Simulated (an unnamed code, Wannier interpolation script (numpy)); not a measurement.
# Strain and the Hall conductivities of CaIn, part 2 of 2

How sensitive is the Hall response of CaIn to the lattice?

unnamed code; PBE, plane waves, spinors with spin–orbit coupling; Wannier interpolation.

So far, spin Hall conductivity: step 4 (interpolation on dense meshes) 49; step 7 (sums over the zone) 59.

### Step 8. The state with spin–orbit coupling, the unnamed code

Level of this step: PBE plane-wave DFT on spinors with spin-orbit coupling, PAW potentials (unnamed code).

The cell is changed (volume strain -0.030, counted from the unstrained cell), and the chain is run anew.

The cell differs from the one that the last finished run ended in (a 3.919 → 3.805 Å, b 3.919 → 3.805 Å, c 3.919 → 3.805 Å).

The input, input.yaml:

```yaml
crystal:
  lattice:
    - [3.80454079, 0.0, 0.0]
    - [0.0, 3.80454079, 0.0]
    - [0.0, 0.0, 3.80454079]
  atoms:
    - { symbol: Ca, position: [0.0, 0.0, 0.0] }
    - { symbol: In, position: [0.5, 0.5, 0.5] }
kpoints:
  mp_grid: { grid: [6, 6, 6] }
  band_path:
    path:
      - [0.0, 0.0, 0.0]
      - [0.0, 0.5, 0.0]
      - [0.5, 0.5, 0.0]
      - [0.0, 0.0, 0.0]
      - [0.5, 0.5, 0.5]
      - [0.0, 0.5, 0.0]
    npoints: 15
scf:
  occupations: { method: fermi_dirac, width: 0.05 }
  n_extra_bands: 23
  max_iter: 120
hamiltonian:
  xc: pbe
magnetization:
  noncollinear: true
  spin_orbit: true
output:
  write_bands: true
  eigenvalues: true
checkpoint:
  write: ck
```

Launch:

```
$ dft run input.yaml --threads 4 --pin off --max-ram 9216MiB --backend cpu --events-out ev --progress --plain --runs-dir out
```

Numbers of over 12 decimals in the logs are rounded to 6 here.

What it wrote:

```text
[...]
Crystal: 2 atoms, lattice volume = 55.069 Å³
Basis set: ecut = 420 eV, 1045 PW (Γ)
Bands: 46, of which v1, the nominal top of the filled ones, is band 23 counted from 1 (22 counted from 0)
Symmetry: 48 space group operations + 48 with time reversal
[...]
k-points: 20 of 216
Projection manifold: j_resolved (fully-relativistic pseudo-atomic orbitals)
[...]
k-point 0: bands = [... 19 lower, 1.4000, 10.1060, 10.1060, 10.1060, 10.1060, 11.6631, 11.6631, 12.1280, ... 19 higher]
  k-point 1: bands = [... 19 lower, 1.7058, 8.9599, 8.9599, 10.2168, 10.2168, 11.3443, 11.3443, 11.5624, ... 19 higher]
  k-point 2: bands = [... 19 lower, 2.5570, 6.8116, 6.8116, 10.4696, 10.4696, 10.8189, 10.8189, 10.9745, ... 19 higher]
  k-point 19: bands = [... 19 lower, 6.5315, 7.3280, 7.3280, 7.5780, 7.5780, 7.5780, 7.5780, 12.4703, ... 19 higher]
[key lines of the parts left out:]
SCF converged after 7 iterations
Magnetization: |M| = 0.0000 μB,  M = (+0.0000, +0.0000, +0.0000) μB
Free energy (F): -7417.618299 eV
Fermi energy:    9.144804 eV
```

The job ended after 5.5 s (4 threads of Intel Xeon Platinum 8488C (Sapphire Rapids), shared host; peak memory 0.58 GiB; 20 s of CPU time).

This step gave:

```
Fermi energy : 9.145 eV
```

The run, held to time reversal, converged; its Fermi energy lies at 9.14 eV on this program's zero.

### Step 9. Wannier functions

The Wannier step is made anew for this run.

Trial orbitals: Ca 4s, Ca 4p, Ca 3d, In 5s and In 5p (26 spinor functions). The windows are counted from the Fermi energy of the run before: outer to 27.3 eV above it, frozen to 3.0 eV.

input.yaml, the sections that differ from step 8:

```yaml
kpoints:
  mp_grid: { grid: [6, 6, 6] }
checkpoint:
  read: ck
output:
  wannier:
    kmesh: [4, 4, 4]
    projections:
      - { species: Ca, l: s, shell: 4 }
      - { species: Ca, l: p, shell: 4 }
      - { species: Ca, l: d, shell: 3 }
      - { species: In, l: s, shell: 5 }
      - { species: In, l: p, shell: 5 }
    seedname: w
    disentanglement: { window: [1.25, 36.43], frozen_window: [1.25, 12.14] }
# crystal, scf, hamiltonian, magnetization: as in step 8
```

What it wrote:

```text
[...]
Crystal: 2 atoms, lattice volume = 55.069 Å³
Basis set: ecut = 420 eV, 1045 PW (Γ)
Bands: 46, of which v1, the nominal top of the filled ones, is band 23 counted from 1 (22 counted from 0)
Symmetry: 48 space group operations + 48 with time reversal
[...]
k-points: 20 of 216
Projection manifold: j_resolved (fully-relativistic pseudo-atomic orbitals)
[...]
k-point 0: bands = [... 19 lower, 1.4000, 10.1060, 10.1060, 10.1060, 10.1060, 11.6631, 11.6631, 12.1280, ... 19 higher]
  k-point 1: bands = [... 19 lower, 1.7058, 8.9599, 8.9599, 10.2168, 10.2168, 11.3443, 11.3443, 11.5624, ... 19 higher]
  k-point 2: bands = [... 19 lower, 2.5570, 6.8116, 6.8116, 10.4696, 10.4696, 10.8190, 10.8190, 10.9745, ... 19 higher]
  k-point 19: bands = [... 19 lower, 6.5315, 7.3280, 7.3280, 7.5780, 7.5780, 7.5780, 7.5780, 12.4703, ... 19 higher]
[key lines of the parts left out:]
SCF converged after 2 iterations
Magnetization: |M| = 0.0000 μB,  M = (+0.0000, +0.0000, +0.0000) μB
Free energy (F): -7417.618299 eV
Fermi energy:    9.144813 eV
```

Elapsed: 9.9 s, on 4 threads; peak memory 0.73 GiB.

The run warns that some states missed the solver's threshold; the test on the path below shows whether that reached the model.

The run wrote the overlaps, projections and energies for the next step.

### Step 10. Interpolation on dense meshes

The script again builds its own model from the overlaps and sums it.

The input, berry.in:

```
seed = w
model = projections
fermi_energy = 9.14480
temperature = 300
threads = 4
electrons = 5
meshes = 24 24 24  56 56 56  84 84 84
reduce_mesh = true
outer_window = 1.25 33.67
frozen_window = 1.25 12.14
subspace_iterations = 15
spread_steps = 150
start = atomic
l_leaves_out = 2  # p shells of the metals
broadening = 0.1
bands_file = bands.tsv
path = 0 0 0  0 0.5 0  0.5 0.5 0  0 0 0  0.5 0.5 0.5  0 0.5 0
check_window = 1.5
```

Launch:

```
$ python berry.py berry.in
```

What it wrote:

```text
Wannier interpolation of Berry-phase quantities

 bands 80, functions 26, k-points 64 (4 4 4), neighbours 6
 states in the outer window: 50 to 58; frozen: 8 to 12
 subspace: Omega_I = 32.9555 A^2 after 15 iterations; least singular value of the projections 1.22e-01; spread descent 28 steps; share on the trial orbitals 0.9861
 total spread 54.7143 A^2
   n      centre (A)                     spread (A^2)
   1    0.0000    0.0000    0.0000     2.3719
   2    0.0000    0.0000    0.0000     2.3719
   3    0.0000    0.0000    0.0000     2.9940
   4    0.0000    0.0000    0.0000     2.9940
   5    0.0000    0.0000    0.0000     2.9939
   6    0.0000    0.0000    0.0000     2.9939
[...]
sums are averaged over 96 operations of the point group (48 with time reversal)
 Fermi level of the model for 5 electrons at 300 K: 8.9078 eV (-237 meV from the typed one)

 bands on the path within 1.5 eV of the Fermi level: miss against the run's own, r.m.s. 27.0 meV, largest 74 meV (528 levels)
 model ready after 5 s

 anomalous Hall conductivity at the Fermi level (S/cm)
   mesh            T = 0: yz          zx          xy    |  T: yz          zx          xy       seconds   points summed
   24   24   24          0.0         0.0         0.0  |         0.0         0.0         0.0       4.9     13824
   56   56   56          0.0         0.0         0.0  |         0.0         0.0         0.0       2.9      7680
   84   84   84          0.0         0.0         0.0  |         0.0         0.0         0.0       6.4     18304
 mesh 24 24 24: spin Hall z:xy x:yz y:zx      20.8      20.8      20.8; orbital     530.6     530.6     530.6; Nernst   0.000   0.000   0.000
 mesh 56 56 56: spin Hall z:xy x:yz y:zx      54.9      54.9      54.9; orbital     529.9     529.9     529.9; Nernst   0.000   0.000   0.000
 mesh 84 84 84: spin Hall z:xy x:yz y:zx      44.2      44.2      44.2; orbital     525.6     525.6     525.6; Nernst   0.000   0.000   0.000
 largest part removed by the averaging on the shifted mesh 24 24 24 (noise of model and mesh): ahc 0, shc 25, ohc 23

 at the Fermi level, T = 300 K: states below 4.999, density of states 0.873 /eV a cell
[...]
plasma energies xx yy zz (eV):    6.187    6.187    6.187
[...]
spin Hall conductivity ((hbar/e) S/cm); rows current, columns field
   x         0.0        0.0        0.0
             0.0        0.0       44.2
             0.0      -44.2        0.0
   y         0.0        0.0      -44.2
             0.0        0.0        0.0
            44.2        0.0        0.0
   z         0.0       44.2        0.0
           -44.2        0.0        0.0
             0.0        0.0        0.0
 orbital (atom-centred) Hall conductivity ((hbar/e) S/cm); rows current, columns field
   x         0.0        0.0        0.0
             0.0        0.0      525.6
             0.0     -525.6        0.0
   y         0.0        0.0     -525.6
             0.0        0.0        0.0
           525.6        0.0        0.0
   z         0.0      525.6        0.0
          -525.6        0.0        0.0
             0.0        0.0        0.0
[...]
done after 19 s
```

The job ended after 20 s (4 threads; peak memory 0.24 GiB).

Counting electrons on the dense mesh moves the Fermi energy by -237 meV from the typed one; the mesh and smearing of the self-consistent run and the miss of the model all enter. All sums of the script use the moved value.

The model follows the run's bands within 1.5 eV of the Fermi energy to 27 meV r.m.s. and 74 meV at worst, inside the 50 and 400 meV that were set as limits.

On the meshes from coarse to fine the spin Hall component z:xy at 300 K reads 21, 55 and 44 (hbar/e) S/cm. The last step changes it by about 24 %, so the sum is not converged.

### Step 11. Side by side

```
                 run  spin Hall conductivity ((hbar/e) S/cm)  miss along the path near the Fermi energy, r.m.s. (eV)  core-minutes
          unstrained                                      49                                                  0.0257           2.4
volume strain +0.060                                      59                                                  0.0267           2.5
volume strain -0.030                                      44                                                  0.0270           2.3
```

The runs together, line z:xy. The spin Hall conductivity, z:xy by shift of the Fermi energy, zero at the neutral filling; values in (hbar/e) S/cm:

```
shift of the Fermi energy (eV)  unstrained  volume strain +0.060  volume strain -0.030
                         -1.50       -60.2                 -35.3                 -49.5
                         -1.40        -116                  -142                   -92
                         -1.35        -102                  -184                 -98.1
                         -1.25       -51.1                 -89.4                 -65.1
                         -1.20       -11.1                  -1.6                 -11.3
                         -1.10        43.3                  55.6                  48.2
                         -1.00        68.7                    60                  73.9
                         -0.95        76.1                  65.4                  81.5
                         -0.85        85.7                  75.6                  91.4
                         -0.75          91                  83.4                  96.7
                         -0.70        92.4                  86.4                  98.1
                         -0.60        93.9                  91.1                  99.2
                         -0.55        93.9                  92.7                  98.9
                         -0.45        92.4                  94.4                  96.3
                         -0.35        89.2                  93.7                  91.7
                         -0.30        85.9                    92                    88
                         -0.20        77.9                  85.1                    78
                         -0.10        66.8                  74.8                  63.9
                         -0.05        57.6                    67                  54.5
                          0.00        48.7                  58.6                  44.2
                          0.05          38                    47                  32.4
                          0.10        25.5                  35.1                  19.5
                          0.20         1.2                  15.3                  -6.3
                          0.30       -19.4                   2.5                 -28.5
                          0.35       -24.9                  -3.7                 -36.8
                          0.45       -33.6                 -13.7                 -45.5
                          0.55       -40.5                 -22.2                 -50.9
                          0.60       -42.9                 -26.5                 -53.1
                          0.70       -46.5                   -32                 -55.3
                          0.75       -47.4                 -33.9                 -55.9
                          0.85       -48.1                 -36.7                 -55.4
                          0.95       -46.6                   -37                 -52.5
                          1.00       -44.5                 -35.8                 -49.5
                          1.10       -34.1                   -28                 -37.4
                          1.20       -11.9                  -8.1                 -14.2
                          1.25        -5.2                  -1.6                  -8.1
                          1.35        -3.2                   1.6                  -5.8
                          1.40        -3.1                  10.3                  -6.1
                          1.50         5.1                  51.1                  -5.1
```

The three components z:xy, x:yz and y:zx, in (ħ/e) S/cm:

```
                 run  z:xy  x:yz  y:zx
          unstrained    49    49    49
volume strain +0.060    59    59    59
volume strain -0.030    44    44    44
```

### Step 12. Outcome

```yaml
spin_hall_conductivity_z_xy_unstrained: 49 (hbar/e) S/cm, in doubt
spin_hall_conductivity_z_xy_volume_strain_plus_0p060: 59 (hbar/e) S/cm, in doubt
spin_hall_conductivity_z_xy_volume_strain_minus_0p030: 44 (hbar/e) S/cm, in doubt
```

The three components, equal by symmetry, span 44 to 59 (ħ/e) S/cm over the 3 runs whose values stand. Atoms moved with the cell and were not relaxed. In doubt for unstrained: the spin Hall value (not converged in the mesh). In doubt for volume strain +0.060: the spin Hall value (not converged in the mesh). In doubt for volume strain -0.030: the spin Hall value (not converged in the mesh). The key l_leaves_out is set in some of the runs alone, so the orbital Hall values in their logs rest on different operators. Only the intrinsic part is computed; wherever there are carriers, scattering adds side-jump and skew parts of either sign. The cell comes from a database of computed structures and need not be a phase that has been made.

[Logs and program files are shortened in this print: banners, set-up blocks, solver, clock and traceback lines can be left out without a mark of their own.]

[Logs are printed without paths, hosts, clocks, repeated set-up lines and the standing remarks that a program may print on its own settings, such as how far it seeks lower states.]

[Hosts, paths, dates, database ids (printed as entryN), source tags and the programs' standing remarks are cut or masked in the printed files.]

[Where a cell is said to come from a database of computed structures, the database is the Materials Project.]

[Lattice constants of own cells that a recipe calls measured were typed without a cited source.]
